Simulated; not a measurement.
# Charge state 0 of V_O-H in SiO2 (P3_121), part 2 of 2

How does the lattice of SiO2 (P3_121) respond to V_O-H at charge 0, and which states lie at the filling edge? The model is a cell of 72 host atoms with 1 O taken out and 1 H put in.

Plane-wave PAW DFT, r2SCAN; relaxation and single points of a defect supercell.

So far: The structure; Relaxation, r2SCAN.

### Step 2. Relaxation, r2SCAN (continued)

Level of this step: plane-wave PAW DFT, r2SCAN; relaxation of all atoms of a defect supercell; PAW set soft_1.

Relaxation path:

| step | energy less that of the first step (eV) | largest force component (eV/Å) |
| --- | --- | --- |
| 1 | 0.0000 | 4.4769 |
| 2 | -1.9816 | 2.7750 |
| 3 | -3.2867 | 0.5531 |
| 4 | -3.3424 | 0.2144 |
| 5 | -3.3582 | 0.0935 |
| 6 | -3.3637 | 0.0731 |
| 7 | -3.3643 | 0.0494 |
| 8 | -3.3647 | 0.0100 |
| 9 | -3.3647 | 0.0100 |

The atoms that moved most (Å, from the sites as typed, ahead of the random displacement, the mean shift of all atoms taken out):

```csv
atom,dx,dy,dz,length
O9,0.176,-0.230,0.006,0.290
H72,-0.220,0.107,0.136,0.280
O33,-0.182,0.129,0.113,0.250
Si29,-0.171,0.123,0.107,0.236
O39,0.177,-0.033,-0.099,0.205
O8,0.144,-0.058,-0.110,0.191
O4,0.096,-0.100,-0.118,0.182
Si37,0.147,-0.087,-0.057,0.180
```

The largest force component ends at 0.0100 eV/Å, within the tolerance of 0.02 eV/Å. The energy fell by 3.36 eV, counted from the randomly displaced start.

The atoms nearest to the centre after the run:

```csv
atom,distance (Å)
H72,0.357
Si10,1.716
Si29,1.843
O15,2.553
O34,2.759
O14,2.785
O4,2.786
O9,2.859
O33,2.864
```

Neighbours of the added atoms: H72: Si29 1.50, Si10 2.04, O34 2.52 Å.

### Step 3. Single point

The relaxed structure is kept and the sampling changed to a 2×2×2 shifted mesh. This run also reports how far each state near the gap is spread, and the spin density at the nuclei.

The sampling is now a 2×2×2 shifted mesh.

The input, q0_M1.point/input.yaml:

```yaml
crystal:
  checkpoint: "../q0_M1.relax.run"
  host: checkpoint
basis:
  ecutwfc: 500
  xc_grid: 2
hamiltonian:
  xc: r2scan
  pseudopotentials: { kind: paw, paw: { folder: soft_1 } }
kpoints:
  mp_grid: { grid: [2, 2, 2], shift: [0.5, 0.5, 0.5] }
magnetization:
  spin_polarized: true
  initial_magnetization: 1
  spin_locking: { lock_magnetization: hard }
scf:
  occupations: { method: fermi_dirac, width: 0.01 }
  max_iter: 80
output:
  forces: true
  eigenvalues: true
  charged_corrections:
    epsilon: [2.49, 2.49, 2.52]
    static_epsilon: [4.64, 4.64, 4.86]
    defect_position: [0.293394, 0.427913, 0.558959]
  eigenstates: { localisation: true }
  populations: true
  efg: {}
checkpoint:
  read: "../q0_M1.relax.run"
  write: "../q0_M1.point.run"
  compress: false
  write_wavefunctions: false
  write_every: 100000
```

Command:

```console
dft run input.yaml --threads 8 --pin off --max-ram 15073MiB --backend cpu --events-out ev --progress --plain --runs-dir out
```

Numbers of over 12 decimals in the logs are rounded to 6 here.

Output:

```text
[...]
crystal.checkpoint: the structure is that of <dir>, a `relax` run, at its step 9: its result, under r2scan at a charge of 0 e; 72 atoms read, 0 with a starting moment; crystal.structure_sha256 for this input is
[...]
Crystal: 72 atoms, lattice volume = 908.797 Å³
Basis set: ecut = 500 eV, 23025 PW (Γ), exchange–correlation on 144×144×160 points (8 copies of the dense FFT grid, shifted against one another)
Bands: 262, of which v1, the nominal top of the filled ones, is band 190 counted from 1 (189 counted from 0)
Symmetry: 1 space group operations
[...]
k-points: 4 of 8 (time reversal used)
[...]
Stability of the state it starts from, as read at its close in the collinear treatment: not read, because the mixer in use, unlike msr1, does not test its closes by its own steps (another_mixer); its run was given moments
Starting moments: Σ|m| = 1 μB on 72 of 72 sites; this step starts from the density that it was given
[...]
SCF iter   5: F=-42165.229541 eV  HF=-42165.229541 eV  |F-HF|=8.60e-9  |Δ(HF+E_count)|=   3.71e-8  Δρ=1.19e-6 (↑1.17e-6 ↓1.19e-6)  dr2=4.13e-8  dr2_τ=3.39e-10  dr2_m=3.23e-10  M=1.000 μB ∫|m|=1.090 μB  ethr=2.64e-11  ⟨swp⟩=8.8  Hψ=8775  notcnv=0
SCF 1 converged in 5 iterations: F = -42165.229541 eV  dr2 = 4.13e-8
[...]
this state was not tested for a lower state beside it, because the mixer in use, unlike msr1, does not test its closes by its own steps (another_mixer; see scf.mixing.algorithm and scf.lower_state_search)
SCF converged after 5 iterations
Magnetization: 1.0000 μB (190.0000 up, 189.0000 down)
Absolute magnetization: 1.0933 μB (∫|ρ↑−ρ↓|, with the PAW one-centre terms)
[...]
Per-site moments (μB) at R_I (Å): [(4.030374022106879e-6, 0.665703), (0.000118016, 0.664703), (4.9945713998111655e-5, 0.663636), [... 69 left out ...]
Free energy (F): -42165.229541 eV
[...]
Internal energy: -42165.229541 eV  (E = F + TS)
E sigma→0 (E₀):  -42165.229541 eV
Fermi energy:    6.807917 (↑ 7.342306, ↓ 4.922263) eV
[...]
--- Forces (eV/Å), atoms counted from 1 ---
  atom   1  Si     0.00032971    -0.00200403    -0.00243933
  atom   2  Si    -0.00513525    -0.00458626    -0.00369252
  [... 1 atom left out ...]
  atom   4  O      0.00310821     0.00097958     0.00637045
  [... 4 atoms left out ...]
  atom   9  O      0.00287096    -0.00457735    -0.00516091
  atom  10  Si     0.00845821     0.00426590     0.00325258
  [... 3 atoms left out ...]
  atom  14  O     -0.00047383     0.00468861    -0.00196038
  atom  15  O     -0.00945156     0.00782490    -0.00665640
  [... 13 atoms left out ...]
  atom  29  Si    -0.01027266     0.00153630     0.01379199
  [... 3 atoms left out ...]
  atom  33  O      0.00181870     0.00000986    -0.00650613
  atom  34  O      0.00495855    -0.00228113    -0.00623509
  [... 9 atoms left out ...]
  atom  44  O      0.00474513     0.00147445    -0.00018956
  [... 27 atoms left out ...]
  atom  72  H     -0.00460621    -0.00123325    -0.00889425
  max |Σ_I F_I| component: 1.47e-3 eV/Å
--- PAW observables at the nuclei: V_zz in 10²¹ V/m², potentials from the cell's mean, atoms counted from 1 ---
  [... 6 lines on atoms farther from the defect left out ...]
  atom   4  O  V_zz =    +8.400110   η = 0.4067   by run symmetry: allowed
            electrostatic potential = -619.250584 V   contact ρ = 2153.251415 e/Å³   contact ρ_s (e/Å³): all electrons +0.667751, valence +0.756999
  [... 8 lines on atoms farther from the defect left out ...]
  atom   9  O  V_zz =    +8.618563   η = 0.2268   by run symmetry: allowed
[...]
atom  10  Si V_zz =    -2.423192   η = 0.2572   by run symmetry: allowed
[...]
atom  14  O  V_zz =    +8.774262   η = 0.2175   by run symmetry: allowed
[...]
atom  15  O  V_zz =    +8.851199   η = 0.1862   by run symmetry: allowed
[...]
atom  29  Si V_zz =    -2.602728   η = 0.4660   by run symmetry: allowed
[...]
atom  33  O  V_zz =    +8.395139   η = 0.2703   by run symmetry: allowed
[...]
atom  34  O  V_zz =    +8.473888   η = 0.2307   by run symmetry: allowed
[...]
atom  44  O  V_zz =    +9.034854   η = 0.2517   by run symmetry: allowed
[...]
atom  72  H  V_zz =    +1.135206   η = 0.0586   by run symmetry: allowed
[...]
--- Band table (eV; the first three rows and the last of 8) ---
[...]
[... further k-points left out ...]
--- Löwdin populations: 72 sites ---
  site symbol       q [e]    m [muB]
     0     Si      2.1985     0.0002
     1     Si      2.2081     0.0037
  [... 1 atom left out ...]
     3      O      6.7749     0.0557
  [... 4 atoms left out ...]
     8      O      6.7830     0.0435
     9     Si      2.6136     0.6281
  [... 3 atoms left out ...]
    13      O      6.7849     0.0072
    14      O      6.7806     0.0258
  [... 13 atoms left out ...]
    28     Si      2.4470     0.1408
  [... 3 atoms left out ...]
    32      O      6.7843     0.0199
    33      O      6.7890     0.0124
  [... 9 atoms left out ...]
    43      O      6.7929    -0.0004
  [... 27 atoms left out ...]
    71      H      1.1552    -0.0373
  spilling = 0.013735 (of n_electrons = 379.000000)
```

The job ended after 98 s (8 threads of Arm Neoverse V2, shared host; peak memory 10 GiB).

Reading the cycles: dr2 is the Hartree energy of the density residual (eV), the measure of convergence; HF is the Harris–Foulkes estimate of the energy, which meets the free energy F at convergence.

Under r2SCAN at a 2×2×2 shifted mesh the largest force component on this structure is 0.01 eV/Å.

States next to the filling edge at the first k-point, on the run's own zero (eigenstates.tsv). The participation number counts the atoms that a state is spread over, of 72; bands count from 0.

| spin | band | energy (eV) | occupation | participation | largest share on | share |
| --- | --- | --- | --- | --- | --- | --- |
| down | 183 | 1.750 | 1.00 | 34.4 | O15 | 0.07 |
| down | 184 | 1.791 | 1.00 | 29.7 | O60 | 0.08 |
| down | 185 | 1.828 | 1.00 | 29.2 | O5 | 0.08 |
| down | 186 | 1.843 | 1.00 | 33.7 | O67 | 0.06 |
| down | 187 | 1.891 | 1.00 | 40.2 | O50 | 0.04 |
| down | 188 | 1.913 | 1.00 | 40.2 | O16 | 0.05 |
| down | 189 | 7.955 | 0.00 | 5.3 | Si10 | 0.35 |
| down | 190 | 9.412 | 0.00 | 62.8 | H72 | 0.03 |
| down | 191 | 9.937 | 0.00 | 39.1 | H72 | 0.09 |
| down | 192 | 10.142 | 0.00 | 55.3 | H72 | 0.04 |
| down | 193 | 10.372 | 0.00 | 50.4 | O58 | 0.04 |
| up | 184 | 1.787 | 1.00 | 27.5 | O60 | 0.08 |
| up | 185 | 1.820 | 1.00 | 26.6 | O5 | 0.09 |
| up | 186 | 1.839 | 1.00 | 31.5 | O67 | 0.07 |
| up | 187 | 1.879 | 1.00 | 40.4 | O50 | 0.05 |
| up | 188 | 1.899 | 1.00 | 40.1 | O16 | 0.05 |
| up | 189 | 5.682 | 1.00 | 4.8 | Si10 | 0.37 |
| up | 190 | 9.349 | 0.00 | 58.9 | H72 | 0.05 |
| up | 191 | 9.786 | 0.00 | 24.4 | H72 | 0.14 |
| up | 192 | 10.029 | 0.00 | 34.0 | H72 | 0.11 |
| up | 193 | 10.284 | 0.00 | 43.6 | H72 | 0.08 |
| up | 194 | 10.366 | 0.00 | 47.1 | O58 | 0.05 |

Under r2SCAN at the first k-point of a 2×2×2 shifted mesh, the highest filled state is spin up, spread over 5 of 72 atoms, and the lowest empty one, 2.27 eV above it, is spin down, spread over 5 of 72 atoms.

Löwdin populations of the atoms near the centre, and their excess over far atoms of the same element, which can also hold differences between inequivalent host sites (the log counts sites from 0):

| atom | distance from the centre (Å) | electrons | excess |
| --- | --- | --- | --- |
| H72 | 0.36 | 1.155 | - |
| Si10 | 1.72 | 2.614 | 0.414 |
| Si29 | 1.84 | 2.447 | 0.248 |
| O15 | 2.55 | 6.781 | -0.011 |
| O34 | 2.76 | 6.789 | -0.002 |
| O14 | 2.78 | 6.785 | -0.006 |
| O4 | 2.79 | 6.775 | -0.016 |
| O9 | 2.86 | 6.783 | -0.008 |

The largest moments in the atoms' spheres: Si10 0.10, O4 0.05, O9 0.05, O15 0.03, Si29 0.03, O33 0.02 μB.

Isotropic hyperfine couplings from the contact spin densities (Fermi contact term with core polarisation, no dipolar part), the largest:

| atom | isotope | distance from the centre (Å) | contact spin density (e/Å³) | A (MHz) |
| --- | --- | --- | --- | --- |
| Si10 | 29Si | 1.72 | 10.0 | -1319.7 |
| Si29 | 29Si | 1.84 | 3.11 | -409.2 |
| O9 | 17O | 2.86 | 1.18 | -105.9 |
| O15 | 17O | 2.55 | 0.843 | -75.7 |
| O4 | 17O | 2.79 | 0.668 | -60.0 |
| H72 | 1H | 0.36 | -0.0479 | -31.8 |
| Si37 | 29Si | 4.37 | 0.203 | -26.7 |
| Si12 | 29Si | 4.06 | 0.189 | -24.9 |
| O34 | 17O | 2.76 | 0.254 | -22.8 |
| O33 | 17O | 2.86 | 0.230 | -20.7 |

From the caveats of place-levels on the r2SCAN run of this state at a 2×2×2 shifted mesh, each cut to its opening words:

- charge 0 (1 μB): its displacements don't fall off away from the defect: farther atoms stand 0.034 Å off the host's places
- charge 0 (1 μB): flagged: stability check not made

### Step 4. Outcome

```
charge                                                                 : 0
total moment                                                           : 1.00 μB, locked in the input
energy gained in the first finished relaxation of this state as set up : 3.36 eV, from the start as set up
largest displacement from the places given at the start                : 0.29 Å
atoms nearest to the centre                                            : H 0.36, Si 1.72, Si 1.84, O 2.55, O 2.76, O 2.78, O 2.79 Å
highest filled state at the first k-point                              : spin up, spread over 5 of 72 atoms
lowest empty state at the first k-point                                : 2.27 eV above it, spin down, spread over 5 of 72 atoms
largest contact hyperfine coupling                                     : -1320 MHz (29Si, Si10)
```

In words: At charge 0 the cell relaxes by 3.36 eV from its start (a figure that depends in part on that start) in its first finished relaxation; after the last one (r2SCAN) atoms stand up to 0.29 Å from the places given at the start; at the first k-point the highest filled state is spread over 5 of 72 atoms and the lowest empty one lies 2.27 eV above it. place-levels (r2SCAN) holds charge 0 at 1 μB, and puts (+1/0) at 4.11 eV above the valence top, with a gap of 6.60 eV. The energy fell by 3.365 eV from the randomly displaced start; against the sites as typed, O9 ends farthest off, by 0.29 Å, once the mean shift is taken out. Keep in mind: r2SCAN makes the gap too small and tends to spread out bound carriers.

[Logs are printed without paths, hosts, clocks, repeated set-up lines and the standing remarks that a program may print on its own settings, such as how far it seeks lower states.]

[Hosts, paths, dates, database ids (printed as entryN), source tags and the programs' standing remarks are cut or masked in the printed files.]

[A defect's name tells the site on which it was built; relaxed atoms can leave that site.]

[For some hosts the program warned that the k-mesh of the response run may be too coarse for force constants and the static dielectric constant; such warnings are not shown here.]
